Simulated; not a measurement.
# Electron–phonon scattering in ScGa3 (Pm-3m), part 3 of 5

Question: is the lattice of ScGa3 (Pm-3m) stable, and if so, what are its coupling constant and resistivity?

DFT PBEsol, scalar-relativistic, plane waves, PAW.

So far. Step 3 (Phonons by linear response: q 2×2×2, k 4×4×4): Among the solved wavevectors the lowest mode, translations apart, is 26.7 cm⁻¹, so these are real on this k mesh. The relaxed cell has a = 4.052 Å (conventional setting).

**5. Coupling and resistivity: q 2×2×2, k 6×6×6, scattering 8×8×8**

The next rung changes the k mesh of the density and its response.

input.yaml reads:

```yaml
crystal:
  lattice:
    - [4.0522004137, 0.0, 0.0]
    - [0.0, 4.0522004137, 0.0]
    - [0.0, 0.0, 4.0522004137]
  atoms:
    - { symbol: Sc, position: [0.0, 0.0, 0.0] }
    - { symbol: Ga, position: [0.0, 0.5, 0.5] }
    - { symbol: Ga, position: [0.5, 0.0, 0.5] }
    - { symbol: Ga, position: [0.5, 0.5, 0.0] }
kpoints:
  mp_grid: { grid: [6, 6, 6] }
hamiltonian:
  xc: pbesol
scf:
  occupations: { method: methfessel_paxton, width: 0.2 }
output:
  eigenvalues: true
phonons:
  method: dfpt
  qmesh: [2, 2, 2]
  temperatures: { t_max: 1000, t_step: 50 }
  qpath:
    path:
      - [[0.0, 0.0, 0.0], [0.0, 0.5, 0.0], [0.5, 0.5, 0.0], [0.0, 0.0, 0.0], [0.5, 0.5, 0.5], [0.0, 0.5, 0.0]]
      - [[0.5, 0.5, 0.5], [0.5, 0.5, 0.0]]
    npoints: 10
  electrical_resistivity:
    mesh: [8, 8, 8]
    temperatures: [20.0, 50.0, 80.0, 100.0, 150.0, 200.0, 273.0, 300.0, 400.0, 500.0, 600.0, 800.0]
  superconductivity: { mesh: [8, 8, 8] }
```

Command:

```console
$ dft run input.yaml --threads 8 --pin off --max-ram 16384MiB --backend cpu --events-out ev --progress --plain --runs-dir out
```

Numbers of over 12 decimals in the logs are rounded to 6 here.

The program printed:

```text
[...]
Crystal: 4 atoms, lattice volume = 66.538 Å³
Basis set: ecut = 420 eV, 1309 PW (Γ), exchange–correlation on 60×60×60 points (8 copies of the dense FFT grid, shifted against one another)
Bands: 30, of which v1, the nominal top of the filled ones, is band 25 counted from 1 (24 counted from 0)
Symmetry: 48 space group operations
k-points: 20 of 216
[...]
SCF iter   1: F=—  HF=-13343.223745 eV  |F-HF|=—  |Δ(HF+E_count)|=         —  Δρ=3.86e-3  dr2=1.59e-2  ethr=1.77e-3  ⟨swp⟩=5.2  Hψ=2075  notcnv=0
[...]
SCF iter   9: F=-13343.217803 eV  HF=-13343.217803 eV  |F-HF|=1.82e-12  |Δ(HF+E_count)|=  1.27e-11  S|Δr|=    0.00e0  Δρ=6.55e-8  dr2=1.13e-12  ethr=1.00e-12  ⟨swp⟩=6.1  Hψ=2425  notcnv=0
SCF 1 converged in 9 iterations: F = -13343.217803 eV  dr2 = 1.13e-12
[...]
SCF iter   2: F=-13343.217803 eV  HF=-13343.217803 eV  |F-HF|=1.82e-12  |Δ(HF+E_count)|=  1.78e-10  S|Δr|=    0.00e0  Δρ=5.45e-8  dr2=1.29e-12  ethr=1.00e-12  ⟨swp⟩=4.8  Hψ=2212  notcnv=0
SCF 2 converged in 2 iterations: F = -13343.217803 eV  dr2 = 1.29e-12
[...]
SCF iter   1: F=—  HF=-13343.223745 eV  |F-HF|=—  |Δ(HF+E_count)|=         —  Δρ=3.86e-3  dr2=1.59e-2  ethr=1.77e-3  ⟨swp⟩=5.2  Hψ=2075  notcnv=0
[...]
SCF iter   9: F=-13343.217803 eV  HF=-13343.217803 eV  |F-HF|=0.00e0  |Δ(HF+E_count)|=  1.27e-11  S|Δr|=    0.00e0  Δρ=6.54e-8  dr2=1.14e-12  ethr=1.00e-12  ⟨swp⟩=3.0  Hψ=1503  notcnv=0
SCF 3 converged in 9 iterations: F = -13343.217803 eV  dr2 = 1.14e-12
[...]
SCF converged after 9 iterations
[...]
Free energy (F): -13343.217803 eV
[...]
Internal energy: -13343.226389 eV  (E = F + TS)
E sigma→0 (E₀):  -13343.219950 eV
Entropy (-TS):   0.008586 eV (2.146 meV/atom)
Fermi energy:    12.216303 eV
[...]
--- Band table (eV; the first three rows and the last of 20) ---
  k-point 0: bands = [... 21 lower, 9.0316, 10.1812, 10.1812, 10.1812, 13.9898, 13.9898, 13.9898, 15.2844, ... 1 higher]
  k-point 1: bands = [... 21 lower, 9.2487, 10.2628, 10.2628, 11.4462, 13.7937, 13.7937, 14.0163, 14.4269, ... 1 higher]
  k-point 2: bands = [... 21 lower, 9.9062, 10.4106, 10.4106, 12.5587, 12.8588, 13.6458, 13.6458, 14.0707, ... 1 higher]
  k-point 19: bands = [... 21 lower, 6.4952, 7.5113, 9.0705, 9.0705, 9.0705, 14.6408, 14.8215, 14.8215, ... 1 higher]
[...]
ASR residual: 2.319e-5 → 0.000e0 eV/Å²; symmetrization residual: 4.214e-7 eV/Å²
  ASR residual per site (eV/Å²): 1.43e-5 2.32e-5 2.32e-5 2.32e-5
[...]
--- Phonons (arbitrary-q DFPT): 4 irreducible q on the 2×2×2 mesh ---
[...]
interpolated dispersion: 62 rows × 12 modes
[...]
zero-point energy: 0.114720 eV/cell   skipped modes (ω ≤ 0): 3   left out of the sums: 6.10e-5 of the cell's modes: C_V's classical limit lies that fraction below 3 k_B per atom; for a crystal, a wire or a layer, F and S can be off by more, and a phonons.interpolated_qmesh denser along its periods is the remedy for the sampling
--- Electrical resistivity: potentials and phonons of a 2×2×2 supercell ---
  scattering by harmonic phonons alone, with no dipole-dipole term; scattering by other electrons, impurities, surfaces and spin disorder is left out, and so is spin–orbit coupling
  the resistivity is that of a variational response, whose dependence on the energy is improved iteratively
  at the Fermi level of each mesh (of a tensor a third of its trace):
           mesh   spin    states/(eV spin)  plasma energy (eV)         λ      λ_tr    ħω_log (meV)
          8×8×8                     0.8042              6.7546    0.4563    0.4590          17.063
          4×4×4                     0.5835              4.8649    0.3225    0.3347          16.966
  resistivity on the deck's mesh, µΩ·cm:
     T (K)       trace/3  mesh converged            xx            yy            zz    lowest order   relaxation time
     20.00     1.9311e-2              no     1.9311e-2     1.9311e-2     1.9311e-2       3.2579e-2         2.1898e-2
     50.00     5.6190e-1              no     5.6190e-1     5.6190e-1     5.6190e-1       7.0132e-1         5.6810e-1
     80.00      1.8646e0              no      1.8646e0      1.8646e0      1.8646e0        2.0797e0          1.8615e0
    100.00      2.9179e0              no      2.9179e0      2.9179e0      2.9179e0        3.1554e0          2.9110e0
    150.00      5.6383e0              no      5.6383e0      5.6383e0      5.6383e0        5.9482e0          5.6321e0
    200.00      8.2693e0              no      8.2693e0      8.2693e0      8.2693e0        8.6869e0          8.2678e0
    273.00      1.1898e1              no      1.1898e1      1.1898e1      1.1898e1        1.2502e1          1.1902e1
    300.00      1.3185e1              no      1.3185e1      1.3185e1      1.3185e1        1.3861e1          1.3191e1
    400.00      1.7735e1              no      1.7735e1      1.7735e1      1.7735e1        1.8687e1          1.7743e1
    500.00      2.2044e1              no      2.2044e1      2.2044e1      2.2044e1        2.3267e1          2.2051e1
    600.00      2.6203e1              no      2.6203e1      2.6203e1      2.6203e1        2.7679e1          2.6203e1
    800.00      3.4296e1              no      3.4296e1      3.4296e1      3.4296e1        3.6209e1          3.4276e1
  mean free path at 20 K (of a tensor a third of its trace): 7323 nm by what each carries, 5289 by the Fermi surface alone
  Hall coefficient in a weak field at 20 K (a third of the trace): -2.455e-10 m³/C (how far it moves between the two finest meshes is not known); by each state's relaxation time: -2.846e-10 m³/C; by a constant relaxation time: -2.696e-10 m³/C
[...]
the resistivity times a path that all electrons share, by the Fermi surface of the deck's mesh alone (a third of the trace): 1.021e-15 Ω·m²
  not converged in the mesh (λ; λ_tr; the resistivity at 20 K by 11.69 %; the resistivity at 50 K by 28.38 %; the resistivity at 80 K by 29.41 %; the resistivity at 100 K by 27.91 %; the resistivity at 150 K by 26.05 %; the resistivity at 200 K by 26.47 %; the resistivity at 273 K by 28.60 %; the resistivity at 300 K by 29.48 %; the resistivity at 400 K by 32.51 %; the resistivity at 500 K by 34.68 %; the resistivity [...]
  vibrations of 8 cells: unjudged by the run; compare a larger repeat
  the changes of the potential over all sites missed a rigid shift's by 0.00 % (the site terms' by 0.06 %)
  at the force constants' own smearing the fine mesh and the k-points of their solves give squared frequencies that differ by 26.2 % of the larger at the most, at (0, -0.5, -0.5)
--- Superconductivity: potentials and phonons of a 2×2×2 supercell ---
           mesh         λ    ħω_log (meV)  μ* declared at (meV)
          8×8×8    0.4563          17.063               20.155
          4×4×4    0.3225          16.966               19.505
  λ by the species' shares of the modes' patterns: Sc 0.1243, Ga 0.3320
  with the Fermi level up to 32.6 meV (the hardest mode) off, states and modes as they are: density of states 0.7552 to 1.5447 /eV of one spin and cell, λ 0.4295 to 0.8320
  transition temperature on the deck's mesh (K), isotropic and anisotropic, restricted to the Fermi surface (FSR) and over the full bandwidth (FBW), and the last with the density of states resolved in a narrower window:
        μ*   McMillan   Allen–Dynes      iso. FSR      iso. FBW    aniso. FSR    aniso. FBW  narrow window
      0.08      2.278         2.326         2.122         2.167         2.140         2.177          2.174
      0.10      1.630         1.661         1.470         1.488         1.487         1.500          1.499
      0.12      1.101         1.121         0.964         0.972         0.979         0.984          0.985
      0.13      0.882         0.897         0.762         0.769         0.776         0.780          0.782
      0.14      0.692         0.703         0.590         0.598         0.603         0.609          0.611
      0.16      0.395         0.401         0.331         0.342         0.342         0.350          0.354
      0.20      0.084         0.085    none_found    none_found    none_found    none_found     none_found
  none_found: no transition down to 0.1 K
  isotope coefficients −∂ln Tc/∂ln M under μ* = 0.13, the force constants as they are, of the isotropic transitions restricted to the Fermi surface and over the full bandwidth: Sc 0.024 and 0.030, Ga 0.269 and 0.287
  gaps at the Fermi level over the full bandwidth under μ* = 0.1, 0.375 K: 0.183 to 0.255 meV
[...]
not converged in the mesh (λ, the transition temperature): between neighbouring meshes, the two finest first, λ moves by 29.32 % and the anisotropic transition temperature over the full bandwidth at μ* = 0.13 by (not known); converged means that the two finest part by at most 2.00 % and 5.00 %
  vibrations of 8 cells: unjudged by the run; compare a larger repeat
[...]
```

Wall time 1.8 min (8 threads of Arm Neoverse V1, shared host); peak memory 2.5 GiB; 13 min of CPU time.

Numbers from this step:

```yaml
zero_point_energy: 0.1147 eV/cell
share_of_imaginary_modes_in_the_plain_interpolation_between_solved_wavevectors: 0
highest_frequency_solved_or_plainly_interpolated: 255 cm⁻¹
debye_temperature_second_moment: 304 K
resistivity_at_300_k: 13.19 μΩ cm
coupling_constant_lambda: 0.4563
density_of_states_at_the_fermi_level: 0.8042 states/eV a spin and cell
log_mean_phonon_energy_omega_log: 17.06 meV
transport_coupling_constant_lambda_tr: 0.459, 0.459, 0.459 (xx, yy, zz)
drude_plasma_energy: 6.755, 6.755, 6.755 eV (xx, yy, zz)
resistivity_times_mean_free_path: 10.21, 10.21, 10.21 × 10⁻¹⁶ Ω m² (xx, yy, zz)
second_moment_phonon_energy_omega: 20.16 meV
```

Resistivity, by row:

| T (K) | ρ_xx (μΩ cm) | ρ_yy | ρ_zz | ρ by Ziman's lowest order, mean | ρ by relaxation times, mean | within 2 % of the coarser mesh |
| --- | --- | --- | --- | --- | --- | --- |
| 20 | 0.01931 | 0.01931 | 0.01931 | 0.03258 | 0.0219 | no |
| 50 | 0.5619 | 0.5619 | 0.5619 | 0.7013 | 0.5681 | no |
| 80 | 1.865 | 1.865 | 1.865 | 2.08 | 1.862 | no |
| 100 | 2.918 | 2.918 | 2.918 | 3.155 | 2.911 | no |
| 150 | 5.638 | 5.638 | 5.638 | 5.948 | 5.632 | no |
| 200 | 8.269 | 8.269 | 8.269 | 8.687 | 8.268 | no |
| 273 | 11.9 | 11.9 | 11.9 | 12.5 | 11.9 | no |
| 300 | 13.19 | 13.19 | 13.19 | 13.86 | 13.19 | no |
| 400 | 17.74 | 17.74 | 17.74 | 18.69 | 17.74 | no |
| 500 | 22.04 | 22.04 | 22.04 | 23.27 | 22.05 | no |
| 600 | 26.2 | 26.2 | 26.2 | 27.68 | 26.2 | no |
| 800 | 34.3 | 34.3 | 34.3 | 36.21 | 34.28 | no |

The run reports squared frequencies that differ by up to 26 % between the solve mesh and the fine mesh. By its own test the run is not converged in the mesh. λ = 0.456 and 13.2 μΩ cm at 300 K. The run's own test puts 29 % between its two finest meshes on the component of the resistivity at 300 K that moves most, so it is not converged. By the run's own test λ moves by 29 % between its two finest scattering meshes.

[end of part 3 of 5]

[Logs are printed without paths, hosts, clocks, repeated set-up lines and the standing remarks that a program may print on its own settings, such as how far it seeks lower states.]

[Hosts, paths, dates, database ids (printed as entryN), source tags and the programs' standing remarks are cut or masked in the printed files.]
